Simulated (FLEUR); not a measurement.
# Collinear magnetic orders of GdAg with FLEUR, part 3 of 3

Wanted: the moments of GdAg and the energy of each order that was tried.

FLEUR MaX-R8.1; PBE with U = 6.7 eV, J = 0.7 eV on Gd f; all-electron FLAPW, Dirac cores, scalar-relativistic bands.

So far, largest spin moment in the muffin-tin sphere (μB): step 2 (run 1 (ferro +)) 7.12; step 3 (start 2: antiferro q=(0,1/2,1/2) +-) 7.23; step 4 (start 3: antiferro q=(0,0,1/2) +-) 7.19.

### 6. Spin–orbit coupling, moments along [001]

Level of this step: PBE with U = 6.7 eV, J = 0.7 eV on Gd f; all-electron FLAPW, Dirac cores, scalar-relativistic bands with spin-orbit coupling (FLEUR).

Spin–orbit coupling ties the spins to the lattice and lets orbital moments form.

A new self-consistent run of the start antiferro q=(0,1/2,1/2) +-, with the moments along z. Here n_mmp_mat seeds f states of whole m by Hund's three rules. The k list default-1 (kpts.xml, not shown) is a Γ-centred 6×3×6 mesh.

Contents of inp.xml:

```
<?xml version="1.0" encoding="UTF-8" standalone="no"?>
<fleurInput fleurInputVersion="0.39">
   <comment>
      GdAg
   </comment>
   <calculationSetup>
      <cutoffs Kmax="3.6" Gmax="10.8" GmaxXC="10.8" numbands="150"/>
      <scfLoop itmax="130" minDistance="0.0001" maxIterBroyd="15" imix="Anderson" alpha="0.05" precondParam="0.0" spinf="2.0" sdNocoIR="T"/>
      <coreElectrons ctail="T" frcor="F" kcrel="0" coretail_lmax="0"/>
      <xcFunctional name="pbe" relativisticCorrections="F"/>
      <magnetism jspins="2"/>
      <soc l_soc="T" theta="0.0" phi="0.0" spav="F"/>
      <expertModes spex="0" secvar="F"/>
      <geometryOptimization l_f="F" forcealpha="1.0" forcemix="BFGS" epsdisp="0.00001" epsforce="0.00001"/>
      <ldaU l_linMix="F" mixParam="0.05" spinf="1.0"/>
   </calculationSetup>
   <cell>
      <bzIntegration valenceElectrons="70.0" mode="hist" fermiSmearingEnergy="0.00110248">
         <kPointListSelection listName="default-1"/>
         <xi:include xmlns:xi="http://www.w3.org/2001/XInclude" href="kpts.xml"> </xi:include>
      </bzIntegration>
      <xi:include xmlns:xi="http://www.w3.org/2001/XInclude" href="sym.xml"> </xi:include>
      <bulkLattice scale="1.0">
         <bravaisMatrix>
            <row-1>    6.9031695331637994     0.0000000000000000     0.0000000000000000</row-1>
            <row-2>    0.0000000000000000    13.8063390663275989     0.0000000000000000</row-2>
            <row-3>    0.0000000000000000     6.9031695331637994     6.9031695331637994</row-3>
         </bravaisMatrix>
      </bulkLattice>
   </cell>
   <atomSpecies>
      <species name="Gadolinium7.001" element="Gd" atomicNumber="64">
         <mtSphere radius="2.8" gridPoints="925" logIncrement="0.014"/>
         <atomicCutoffs lmax="10" lnonsphr="8"/>
         <electronConfig flipSpins="F">
            <coreConfig>(1s1/2) (2s1/2) (2p1/2) (2p3/2) (3s1/2) (3p1/2) (3p3/2) (4s1/2) (3d3/2) (3d5/2) (4p1/2) (4p3/2) (4d3/2) (4d5/2)</coreConfig>
            <valenceConfig>(5s1/2) (5p1/2) (5p3/2) (6s1/2) (4f5/2) (4f7/2) (5d3/2) (5d5/2)</valenceConfig>
            <stateOccupation state="(4f5/2)" spinUp="2.5005" spinDown="0.4995"/>
            <stateOccupation state="(4f7/2)" spinUp="4.0" spinDown="0.0"/>
            <stateOccupation state="(5d3/2)" spinUp="0.4" spinDown="0.0"/>
            <stateOccupation state="(5d5/2)" spinUp="0.6" spinDown="0.0"/>
         </electronConfig>
         <energyParameters s="6" p="6" d="5" f="4"/>
         <ldaU l="3" U="6.7" J="0.7" l_amf="F"/>
         <lo type="SCLO" l="0" n="5" eDeriv="0"/>
         <lo type="SCLO" l="1" n="5" eDeriv="0"/>
      </species>
      <species name="Gadolinium-7.001" element="Gd" atomicNumber="64">
         <mtSphere radius="2.8" gridPoints="925" logIncrement="0.014"/>
         <atomicCutoffs lmax="10" lnonsphr="8"/>
         <electronConfig flipSpins="F">
            <coreConfig>(1s1/2) (2s1/2) (2p1/2) (2p3/2) (3s1/2) (3p1/2) (3p3/2) (4s1/2) (3d3/2) (3d5/2) (4p1/2) (4p3/2) (4d3/2) (4d5/2)</coreConfig>
            <valenceConfig>(5s1/2) (5p1/2) (5p3/2) (6s1/2) (4f5/2) (4f7/2) (5d3/2) (5d5/2)</valenceConfig>
            <stateOccupation state="(4f5/2)" spinUp="0.4995" spinDown="2.5005"/>
            <stateOccupation state="(4f7/2)" spinUp="0.0" spinDown="4.0"/>
            <stateOccupation state="(5d3/2)" spinUp="0.0" spinDown="0.4"/>
            <stateOccupation state="(5d5/2)" spinUp="0.0" spinDown="0.6"/>
         </electronConfig>
         <energyParameters s="6" p="6" d="5" f="4"/>
         <ldaU l="3" U="6.7" J="0.7" l_amf="F"/>
         <lo type="SCLO" l="0" n="5" eDeriv="0"/>
         <lo type="SCLO" l="1" n="5" eDeriv="0"/>
      </species>
      <species name="Silver (Ag)" element="Ag" atomicNumber="47">
         <mtSphere radius="2.8" gridPoints="925" logIncrement="0.014"/>
         <atomicCutoffs lmax="10" lnonsphr="8"/>
         <electronConfig flipSpins="F">
            <coreConfig>(1s1/2) (2s1/2) (2p1/2) (2p3/2) (3s1/2) (3p1/2) (3p3/2) (4s1/2) (3d3/2) (3d5/2)</coreConfig>
            <valenceConfig>(4p1/2) (4p3/2) (5s1/2) (4d3/2) (4d5/2)</valenceConfig>
            <stateOccupation state="(5s1/2)" spinUp="0.500000" spinDown="0.500000"/>
         </electronConfig>
         <energyParameters s="5" p="5" d="4" f="4"/>
         <lo type="SCLO" l="1" n="4" eDeriv="0"/>
      </species>
   </atomSpecies>
   <atomGroups>
      <atomGroup species="Gadolinium7.001">
         <relPos label="                   1">1.000/2.000 .0000000000 1.000/2.000</relPos>
         <force calculate="T" relaxXYZ="TTT"/>
      </atomGroup>
      <atomGroup species="Gadolinium-7.001">
         <relPos label="                   2">1.000/2.000 1.000/2.000 1.000/2.000</relPos>
         <force calculate="T" relaxXYZ="TTT"/>
      </atomGroup>
      <atomGroup species="Silver (Ag)">
         <relPos label="                   3">.0000000000 .0000000000 .0000000000</relPos>
         <relPos label="                   4">.0000000000 1.000/2.000 .0000000000</relPos>
         <force calculate="T" relaxXYZ="TTT"/>
      </atomGroup>
   </atomGroups>
   <output dos="F" band="F" slice="F">
      <bandDOS minEnergy="-.5*Htr" maxEnergy="0.5*Htr" sigma="0.015" storeEVData="T"/>
      <plotting iplot="0" polar="F">
         <plot TwoD="T" vec1="  1.0  0.0  0.0" vec2="  0.0  1.0  0.0" vec3="  0.0  0.0  1.0" zero="  0.0  0.0  0.0" file="plot"/>
      </plotting>
      <moessbauerParams electricFieldGradient="F" isomerShift="F" coreHyperfine="F" valenceHyperfine="F"/>
   </output>
</fleurInput>
```

Contents of crystal.txt:

```
GdAg
&input film=F cartesian=F /
3.65300000000  0.00000000000  0.00000000000
0.00000000000  7.30600000000  0.00000000000
0.00000000000  3.65300000000  3.65300000000
1.8897261246
1.0 1.0 1.0

4
64 0.50000000000  0.00000000000  0.50000000000 : 7.001
64 0.50000000000  0.50000000000  0.50000000000 : -7.001
47 0.00000000000  0.00000000000  0.00000000000
47 0.00000000000  0.50000000000  0.00000000000

&soc 0.0000000 0.0000000 /
&kpt div1=6 div2=3 div3=6 gamma=T /
```

The run is started by

```
$ OMP_NUM_THREADS=1 inpgen -f crystal.txt > inpgen.log  # inp.xml is then edited as shown
$ OMP_NUM_THREADS=1 mpirun -n 4 fleur_MPI > fleur.log
```

Log:

```text
[banner, memory and clock lines left out]
Welcome to FLEUR        (www.flapw.de)
      MaX-Release 8.1          (www.max-centre.eu)

 ========== k-point set info ==========
 Selected k-point list: default-1
 k-point list type: mesh
 6 x 3 x 6
 Number of k points: 40

 [... set-up left out ...]
 Iteration:     1   Distance:      22.56460191 me/bohr^3
 Iteration:     2   Distance:      21.52047675 me/bohr^3
 Iteration:     3   Distance:      14.24573686 me/bohr^3
 Iteration:     4   Distance:       9.15786837 me/bohr^3
 Iteration:     5   Distance:       1.59849222 me/bohr^3
 Iteration:     6   Distance:       0.63527301 me/bohr^3
 Iteration:     7   Distance:       0.75921505 me/bohr^3
 Iteration:     8   Distance:       0.10209669 me/bohr^3
 Iteration:     9   Distance:       0.10341845 me/bohr^3
 Iteration:    10   Distance:       0.05717262 me/bohr^3
 Iteration:    11   Distance:       0.02435010 me/bohr^3
 Iteration:    12   Distance:       0.00629714 me/bohr^3
 Iteration:    13   Distance:       0.00130544 me/bohr^3
 Iteration:    14   Distance:       0.00119653 me/bohr^3
 Iteration:    15   Distance:       0.00069891 me/bohr^3
 Iteration:    16   Distance:       0.00056589 me/bohr^3
 Iteration:    17   Distance:       0.00020989 me/bohr^3
 Iteration:    18   Distance:       0.00006794 me/bohr^3

 ********************************************************************
 Run finished successfully
 Stop message:
   all done
 ********************************************************************

--- out.xml (last complete iteration) ---
<iteration numberForCurrentRun="   18" overallNumber="   18">
         [... left out ...]
         <bandgap value="0.0000051782" units="eV"/>
         <sumValenceSingleParticleEnergies value="-27.8880644309" units="Htr"/>
         <FermiEnergy value="0.3055366576" units="Htr"/>
         [... left out ...]
         <magneticMomentsInMTSpheres units="muBohr">
            <globalMagMoment atomType="1" vec="0.00000   0.00000   7.22095"/>
            <globalMagMoment atomType="2" vec="0.00000   0.00000  -7.22094"/>
            <globalMagMoment atomType="3" vec="0.00000   0.00000   0.00000"/>
         </magneticMomentsInMTSpheres>
         <orbitalMomentsInMTSpheres units="muBohr">
            <globalMagMoment atomType="1" vec="0.00000   0.00000  -0.01476"/>
            <globalMagMoment atomType="2" vec="0.00000   0.00000   0.01476"/>
            <globalMagMoment atomType="3" vec="0.00000   0.00000   0.00000"/>
         </orbitalMomentsInMTSpheres>
         [... left out ...]
         <totalEnergy value="   -33195.7996696772" units="Htr">
            <sumOfEigenvalues value="   -20254.7811683352">
               <coreElectrons value="-20226.8931039043"/>
               <valenceElectrons value="-27.8880644309"/>
            </sumOfEigenvalues>
         [... left out ...]
            <freeEnergy value="-33195.7999068714"/>
            <extrapolationTo0K value="-33195.7997882743"/>
         </totalEnergy>
         [... left out ...]
         <ldaUDensityMatrixConvergence>
            <distance spin="1" distance="0.000001"/>
            <distance spin="2" distance="0.000001"/>
         </ldaUDensityMatrixConvergence>
         <densityConvergence units="me/bohr^3">
            <chargeDensity spin="1" distance="0.0000418282"/>
            <chargeDensity spin="2" distance="0.0000528427"/>
            <overallChargeDensity distance="0.0000668466"/>
            <spinDensity distance="0.0000679370"/>
         </densityConvergence>
      </iteration>
```

It took 4.4 min on 4 MPI ranks of Arm Neoverse V1, shared host; peak memory 0.7 GiB; 18 min of CPU time.

Spin moment in the muffin-tin sphere by atom:

```
atom  spin moment in the muffin-tin sphere (μB)
 Gd1                                       7.22
 Gd2                                      -7.22
 Ag3                                       0.00
 Ag4                                       0.00
```

This step gave:

- free energy: -903303.7330 eV
- program's band gap on this mesh (in a metal only a level spacing): 5.18e-6 eV
- magnetization: 0 μB
- final state: antiferromagnetic
- orbital moment along the spin: -0.01476 μB

Orbital moment in the sphere, along the spin axis by atom:

```
atom  orbital moment in the sphere, along the spin axis (μB)
 Gd1                                                 -0.0148
 Gd2                                                  0.0148
 Ag3                                                  0.0000
 Ag4                                                  0.0000
```

### 7. Results

- lowest state found: antiferromagnetic (typed antiferro q=(0,1/2,1/2) +-)
- largest site spin moment: 7.23 μB
- next finished state: antiferromagnetic, 12.2 meV a seeded atom higher
- orbital moment on the atom of largest spin, along its spin (spin–orbit run): -0.0148 μB
- spin plus orbital moment: Gd 7.21 μB

In words: The lowest state found is antiferromagnetic, reached from the start antiferro q=(0,1/2,1/2) +-, with moments up to 7.23 μB. The next finished state costs 12 meV a seeded atom. The shell is near half filling, where Hund's rules give no orbital moment. This is the lowest of 3 finished starts, no proof of the ground state. The f shell is half filled, so the spin-only picture is fair.

[Logs and program files are shortened in this print: banners, set-up blocks, solver, clock and traceback lines can be left out without a mark of their own.]

[Logs are printed without paths, hosts, clocks, repeated set-up lines and the standing remarks that a program may print on its own settings, such as how far it seeks lower states.]

[Hosts, paths, dates, database ids (printed as entryN), source tags and the programs' standing remarks are cut or masked in the printed files.]

[Where a cell is said to come from a database of computed structures, the database is the Materials Project.]
